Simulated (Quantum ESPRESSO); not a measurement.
# Collinear magnetic orders of CoPS3 with Quantum ESPRESSO

Aim: find out which collinear order of CoPS3 costs least.

Main program and level: Quantum ESPRESSO 7.5; PBEsol; plane waves with GBRV 1.5 PBEsol potentials, no spin-orbit coupling.

**Measured values to reproduce.**

For CoPS3, monoclinic layered (single crystal, mostly single-domain, 4 K), “The magnetic properties and structure of the quasi-two-dimensional antiferromagnet CoPS3” (2017, arxiv:1706.07989) gives, by single-crystal neutron diffraction (D10): moment (total ordered moment per Co, refined from D10 data) 3.36 ± 0.09 μB [refined total moment including orbital part; model-dependent, the other refinement of the …].

### 1. Starting point

The structure is monoclinic, space group C2/m (No. 12). The conventional cell has a = 5.770 Å, b = 9.993 Å, c = 6.860 Å, α = 90.00°, β = 106.34°, γ = 90.00°. Nearest to Co lie 6 S at 2.35 to 2.36 Å. Nearest to P lie 3 S at 2.07 to 2.08 Å and 1 P at 2.16 Å. Nearest to S lie 1 P at 2.07 Å and 2 Co at 2.35 Å. Nearest to S lie 1 P at 2.08 Å and 2 Co at 2.36 Å. Farther neighbours and most contacts between anions are not listed.

The cell comes from Materials Project 2023-11-01, a database of computed structures, and need not be the stable phase.

### 2. Run 1 (ferro ++)

The signs are those of the starting moments on the seeded atoms, the atoms that are given a moment.

pw.in

```
&CONTROL
  calculation = 'scf'
  prefix = 'pwscf'
  outdir = './tmp'
  pseudo_dir = './pseudo'
  disk_io = 'nowf'
/
&SYSTEM
  ibrav = 0
  celldm(1) = 8
  nat = 10
  ntyp = 3
  ecutwfc = 40
  ecutrho = 280
  nbnd = 56
  occupations = 'smearing'
  smearing = 'fd'
  degauss = 0.00367493
  nspin = 2
  starting_magnetization(1) = 0.1765
  starting_magnetization(2) = 0
  starting_magnetization(3) = 0
/
&ELECTRONS
  conv_thr = 2d-08
  electron_maxstep = 150
  mixing_beta = 0.3
/
ATOMIC_SPECIES
Co     58.9332 co_pbesol_v1.2.uspp.F.UPF
P      30.9738 p_pbesol_v1.5.uspp.F.UPF
S      32.0600 s_pbesol_v1.4.uspp.F.UPF
CELL_PARAMETERS alat
   0.6815325614355   -1.1802364824711    0.0000000000000
   0.6815325614355    1.1802364824711    0.0000000000000
  -0.4557709969944    0.0000000000000    1.5549306698146
ATOMIC_POSITIONS crystal
Co      0.3332840000    0.6667160000    0.5000000000
Co      0.6667160000    0.3332840000    0.5000000000
P       0.0556550000    0.0556550000    0.6643210000
P       0.9443450000    0.9443450000    0.3356790000
S       0.0727000000    0.4273870000    0.7173930000
S       0.5726130000    0.9273000000    0.2826070000
S       0.2811000000    0.2811000000    0.2818470000
S       0.7189000000    0.7189000000    0.7181530000
S       0.4273870000    0.0727000000    0.7173930000
S       0.9273000000    0.5726130000    0.2826070000
K_POINTS automatic
4 4 4 0 0 0
```

Launch:

```sh
$ OMP_NUM_THREADS=1 mpirun -n 4 pw.x -nk 4 -in pw.in > pw.out
```

Output:

```text
Program PWSCF v.7.5 starts

     Message from routine setup:
     using ibrav=0 with symmetry is DISCOURAGED, use correct ibrav instead

     K-points division:     npool     =       4
     Subspace diagonalization in iterative solution of the eigenvalue problem:

     G-vector sticks info
     --------------------
     sticks:   dense  smooth     PW     G-vecs:    dense   smooth      PW
     Sum        2287    1303    409               101267    43675    7557

     Using Slab Decomposition

     bravais-lattice index     =            0
     lattice parameter (alat)  =       8.0000  a.u.
     unit-cell volume          =    1280.7567 (a.u.)^3
     number of atoms/cell      =           10
     number of atomic types    =            3
     number of electrons       =        80.00
     number of Kohn-Sham states=           56
     kinetic-energy cutoff     =      40.0000  Ry
     charge density cutoff     =     280.0000  Ry
     scf convergence threshold =      2.0E-08
     mixing beta               =       0.3000
     number of iterations used =            8  plain     mixing
     Exchange-correlation= SLA  PW   PSX  PSC
                           (   1   4  10   8   0   0   0)

     celldm(1)=   8.000000  celldm(2)=   0.000000  celldm(3)=   0.000000
     celldm(4)=   0.000000  celldm(5)=   0.000000  celldm(6)=   0.000000

     crystal axes: (cart. coord. in units of alat)
               a(1) = (   0.681533  -1.180236   0.000000 )
               a(2) = (   0.681533   1.180236   0.000000 )
               a(3) = (  -0.455771   0.000000   1.554931 )

     reciprocal axes: (cart. coord. in units 2 pi/alat)
               b(1) = (  0.733641 -0.423644  0.215040 )
               b(2) = (  0.733641  0.423644  0.215040 )
               b(3) = ( -0.000000  0.000000  0.643115 )

     PseudoPot. # 1 for Co read from file:
     co_pbesol_v1.2.uspp.F.UPF
     Pseudo is Ultrasoft + core correction, Zval = 17.0
     Generated by new atomic code, or converted to UPF format
     Using radial grid of  863 points,  6 beta functions with:
                l(1) =   0
                l(2) =   0
                l(3) =   1
                l(4) =   1
                l(5) =   2
                l(6) =   2
     Q(r) pseudized with  8 coefficients,  rinner =    1.200   1.200   1.200
                                                       1.200   1.200

     PseudoPot. # 2 for P  read from file:
     p_pbesol_v1.5.uspp.F.UPF
     Pseudo is Ultrasoft + core correction, Zval =  5.0
     Generated by new atomic code, or converted to UPF format
     Using radial grid of  903 points,  6 beta functions with:
                l(1) =   0
                l(2) =   0
                l(3) =   1
                l(4) =   1
                l(5) =   2
                l(6) =   2
     Q(r) pseudized with  8 coefficients,  rinner =    1.300   1.300   1.300
                                                       1.300   1.300

     PseudoPot. # 3 for S  read from file:
     s_pbesol_v1.4.uspp.F.UPF
     Pseudo is Ultrasoft + core correction, Zval =  6.0
     Generated by new atomic code, or converted to UPF format
     Using radial grid of  907 points,  6 beta functions with:
                l(1) =   0
                l(2) =   0
                l(3) =   1
                l(4) =   1
                l(5) =   2
                l(6) =   2
     Q(r) pseudized with  8 coefficients,  rinner =    1.300   1.300   1.300
                                                       1.300   1.300

     atomic species   valence    mass     pseudopotential
     Co               17.00    58.93320     Co( 1.00)
     P                 5.00    30.97380     P ( 1.00)
     S                 6.00    32.06000     S ( 1.00)

     Starting magnetic structure
     atomic species   magnetization
     Co              0.176
     P               0.000
     S               0.000

      4 Sym. Ops., with inversion, found

   Cartesian axes

     site n.     atom                  positions (alat units)
         1        Co     tau(   1) = (   0.4536471   0.3935286   0.7774653  )
         2        Co     tau(   2) = (   0.4536471  -0.3935286   0.7774653  )
         3        P      tau(   3) = (  -0.2269169   0.0000000   1.0329731  )
         4        P      tau(   4) = (   1.1342110   0.0000000   0.5219576  )
         5        S      tau(   5) = (   0.0138587   0.4186145   1.1154964  )
         6        S      tau(   6) = (   0.8934355   0.4186145   0.4394343  )
         7        S      tau(   7) = (   0.2546999   0.0000000   0.4382525  )
         8        S      tau(   8) = (   0.6525942   0.0000000   1.1166781  )
         9        S      tau(   9) = (   0.0138587  -0.4186145   1.1154964  )
        10        S      tau(  10) = (   0.8934355  -0.4186145   0.4394343  )

     number of k points=    24  Fermi-Dirac smearing, width (Ry)=  0.0037
                       cart. coord. in units 2pi/alat
        k(    1) = (   0.0000000   0.0000000   0.0000000), wk =   0.0156250
        k(    2) = (   0.0000000   0.0000000   0.1607789), wk =   0.0312500
        k(    3) = (   0.0000000   0.0000000  -0.3215577), wk =   0.0156250
        k(    4) = (   0.1834102   0.1059110   0.0537600), wk =   0.0625000
        k(    5) = (   0.1834102   0.1059110   0.2145388), wk =   0.0625000
        [... 19 further k-points ...]

     Dense  grid:   101267 G-vectors     FFT dimensions: (  60,  60,  72)

     Smooth grid:    43675 G-vectors     FFT dimensions: (  45,  45,  54)

     Check: negative core charge=   -0.000011
     Generating pointlists ...
     new r_m :   0.2290 (alat units)  1.8320 (a.u.) for type    1
     new r_m :   0.2021 (alat units)  1.6167 (a.u.) for type    2
     new r_m :   0.2021 (alat units)  1.6167 (a.u.) for type    3

     Initial potential from superposition of free atoms

     starting charge      77.9995, renormalised to      80.0000
     Starting wfcs are   58 randomized atomic wfcs

     Self-consistent Calculation

     iteration #  1     ecut=    40.00 Ry     beta= 0.30
     Davidson diagonalization with overlap
     ethr =  1.00E-02,  avg # of iterations =  5.9

     total energy              =    -769.46244473 Ry
     estimated scf accuracy    <       6.34271530 Ry

     total magnetization       =     6.76 Bohr mag/cell
     absolute magnetization    =     6.94 Bohr mag/cell

     iteration #  2     ecut=    40.00 Ry     beta= 0.30
     Davidson diagonalization with overlap
     ethr =  7.93E-03,  avg # of iterations =  2.4

     total energy              =    -770.70938469 Ry
     estimated scf accuracy    <      17.11911114 Ry

     total magnetization       =     0.87 Bohr mag/cell
     absolute magnetization    =     1.07 Bohr mag/cell

     iteration #  3     ecut=    40.00 Ry     beta= 0.30
     Davidson diagonalization with overlap
     ethr =  7.93E-03,  avg # of iterations =  1.7

     total energy              =    -771.61878070 Ry
     estimated scf accuracy    <       0.67356553 Ry

     total magnetization       =     2.69 Bohr mag/cell
     absolute magnetization    =     3.09 Bohr mag/cell

     [... further iterations left out ...]

     iteration # 18     ecut=    40.00 Ry     beta= 0.30
     Davidson diagonalization with overlap
     ethr =  1.64E-08,  avg # of iterations =  1.5

     total energy              =    -771.77091065 Ry
     estimated scf accuracy    <       0.00000295 Ry

     total magnetization       =     1.81 Bohr mag/cell
     absolute magnetization    =     2.01 Bohr mag/cell

     iteration # 19     ecut=    40.00 Ry     beta= 0.30
     Davidson diagonalization with overlap
     ethr =  3.68E-09,  avg # of iterations =  2.9

     total energy              =    -771.77091506 Ry
     estimated scf accuracy    <       0.00000012 Ry

     total magnetization       =     1.79 Bohr mag/cell
     absolute magnetization    =     1.99 Bohr mag/cell

     iteration # 20     ecut=    40.00 Ry     beta= 0.30
     Davidson diagonalization with overlap
     ethr =  1.48E-10,  avg # of iterations =  6.5

     total energy              =    -771.77091522 Ry
     estimated scf accuracy    <       0.00000011 Ry

     total magnetization       =     1.79 Bohr mag/cell
     absolute magnetization    =     1.99 Bohr mag/cell

     iteration # 21     ecut=    40.00 Ry     beta= 0.30
     Davidson diagonalization with overlap
     ethr =  1.34E-10,  avg # of iterations =  2.0

     Magnetic moment per site  (integrated on atomic sphere of radius R)
     atom   1 (R=0.229)  charge= 15.2656  magn=  0.7001
     atom   2 (R=0.229)  charge= 15.2656  magn=  0.7001
     atom   3 (R=0.202)  charge=  2.1392  magn=  0.0294
     atom   4 (R=0.202)  charge=  2.1392  magn=  0.0294
     atom   5 (R=0.202)  charge=  3.1014  magn=  0.0162
     atom   6 (R=0.202)  charge=  3.1014  magn=  0.0162
     atom   7 (R=0.202)  charge=  3.1000  magn=  0.0162
     atom   8 (R=0.202)  charge=  3.1000  magn=  0.0162
     atom   9 (R=0.202)  charge=  3.1014  magn=  0.0162
     atom  10 (R=0.202)  charge=  3.1014  magn=  0.0162

     End of self-consistent calculation

     [... lines left out ...]
     the Fermi energy is     7.5385 ev

!    total energy              =    -771.77091527 Ry
     estimated scf accuracy    <       0.00000002 Ry
     smearing contrib. (-TS)   =      -0.00225007 Ry
     internal energy E=F+TS    =    -771.76866520 Ry

     The total energy is F=E-TS. E is the sum of the following terms:
     one-electron contribution =    -716.41292639 Ry
     hartree contribution      =     389.67981644 Ry
     xc contribution           =    -126.72324022 Ry
     ewald contribution        =    -318.31231503 Ry

     total magnetization       =     1.79 Bohr mag/cell
     absolute magnetization    =     1.99 Bohr mag/cell

     convergence has been achieved in  21 iterations

=------------------------------------------------------------------------------=
   JOB DONE.
=------------------------------------------------------------------------------=
```

Run time: 2.3 min. Hardware: 4 MPI ranks of Intel Xeon Platinum 8488C (Sapphire Rapids), shared host; peak memory 1.1 GiB; 9 min of CPU time.

Spin moment in the atom's sphere by atom:

```csv
atom,spin moment in the atom's sphere (μB)
Co1,0.700
Co2,0.700
P3,0.029
P4,0.029
S5,0.016
S6,0.016
S7,0.016
S8,0.016
S9,0.016
S10,0.016
```

This step gave:

```
smearing term TS       : 0.03061 eV
magnetization          : 1.791 μB
absolute magnetization : 1.986 μB
final state            : ferromagnetic
```

Spin density in the ac plane of the conventional cell at fractional y = 0.000, with atoms of P and S within 0.2 Å of it.

Ten even steps from '0' (-0.69 × 1e-2 e/Å³) to '9' (4.43 × 1e-2 e/Å³), each cell a mean:
```
1111111111111111
2222211111111111
3443221111100012
5875322111100012
6985322111211112
2233221111123311
3322211100147411
1111111100144311
1111111000122111
1111111001111111
1122320001111111
1125630001112222
1136420011122223
3112221111223555
4100011112234798
3100011111223565
2110011111122333
1111111111112222
1111111111111111
```
Columns run along a (5.8 Å), rows up along c (6.9 Å), edges of the conventional cell, whose origin can differ from the input's. Atoms in or near the plane, at fractional coordinates: P at (0.06, 0.66), P at (0.94, 0.34), S at (0.28, 0.28), S at (0.72, 0.72).

Valence density in the ac plane of the conventional cell at fractional y = 0.000, with atoms of P and S within 0.2 Å of it. It is the smooth field of the valence electrons, not physical close to the nuclei.

Values in e/Å³, 19 rows by 16 columns, each cell a mean:
```
0.0 0.0 0.0 0.0 0.0 0.0 0.0 0.0 0.0 0.0 0.0 0.0 0.1 0.1 0.1 0.0
0.1 0.1 0.1 0.0 0.0 0.0 0.0 0.0 0.0 0.0 0.1 0.2 0.2 0.2 0.1 0.1
0.1 0.2 0.2 0.1 0.1 0.1 0.0 0.0 0.0 0.1 0.3 0.6 0.7 0.5 0.3 0.2
0.4 0.4 0.4 0.3 0.2 0.1 0.0 0.0 0.1 0.3 0.8 1.1 1.1 0.9 0.6 0.4
0.6 0.5 0.6 0.5 0.2 0.1 0.1 0.1 0.2 0.6 0.9 0.8 0.8 1.0 0.8 0.7
0.5 0.7 0.4 0.5 0.3 0.1 0.1 0.1 0.3 0.7 0.8 0.9 0.8 1.1 1.0 0.8
0.7 0.9 0.4 0.4 0.2 0.1 0.1 0.1 0.3 0.8 1.0 0.9 1.0 0.9 0.8 0.6
0.6 0.6 0.5 0.3 0.1 0.1 0.1 0.1 0.3 0.5 0.8 0.8 0.6 0.5 0.6 0.7
0.9 0.7 0.4 0.2 0.1 0.1 0.1 0.1 0.2 0.3 0.3 0.3 0.2 0.3 0.4 0.7
0.9 0.6 0.3 0.2 0.2 0.2 0.2 0.2 0.2 0.1 0.1 0.1 0.1 0.2 0.5 0.8
0.8 0.6 0.4 0.3 0.4 0.5 0.5 0.3 0.2 0.1 0.1 0.1 0.1 0.3 0.6 0.8
0.5 0.7 0.6 0.7 0.9 1.0 0.8 0.4 0.2 0.1 0.1 0.1 0.2 0.5 0.5 0.6
0.5 0.9 1.0 1.0 0.8 0.8 0.9 0.5 0.2 0.1 0.1 0.1 0.3 0.5 0.5 1.3
0.7 0.9 1.1 0.9 1.0 0.8 0.9 0.4 0.1 0.1 0.1 0.2 0.4 0.6 0.4 0.4
0.5 0.6 0.9 1.0 0.8 1.0 0.7 0.2 0.1 0.0 0.1 0.1 0.3 0.5 0.5 0.5
0.2 0.3 0.6 0.9 1.0 0.7 0.3 0.1 0.0 0.0 0.1 0.1 0.2 0.2 0.3 0.3
0.1 0.2 0.3 0.4 0.4 0.3 0.1 0.0 0.0 0.0 0.0 0.0 0.1 0.1 0.1 0.1
0.0 0.1 0.1 0.1 0.1 0.1 0.0 0.0 0.0 0.0 0.0 0.0 0.0 0.0 0.0 0.0
0.0 0.0 0.0 0.0 0.0 0.0 0.0 0.0 0.0 0.0 0.0 0.0 0.0 0.0 0.0 0.0
```
Columns run along a (5.8 Å), rows up along c (6.9 Å), edges of the conventional cell, whose origin can differ from the input's. Atoms in or near the plane, at fractional coordinates: P at (0.06, 0.66), P at (0.94, 0.34), S at (0.28, 0.28), S at (0.72, 0.72).

(Continued in part 2 of 3.)

[Logs and program files are shortened in this print: banners, set-up blocks, solver, clock and traceback lines can be left out without a mark of their own.]

[Logs are printed without paths, hosts, clocks, repeated set-up lines and the standing remarks that a program may print on its own settings, such as how far it seeks lower states.]

[Hosts, paths, dates, database ids (printed as entryN), source tags and the programs' standing remarks are cut or masked in the printed files.]

[Where a cell is said to come from a database of computed structures, the database is the Materials Project.]
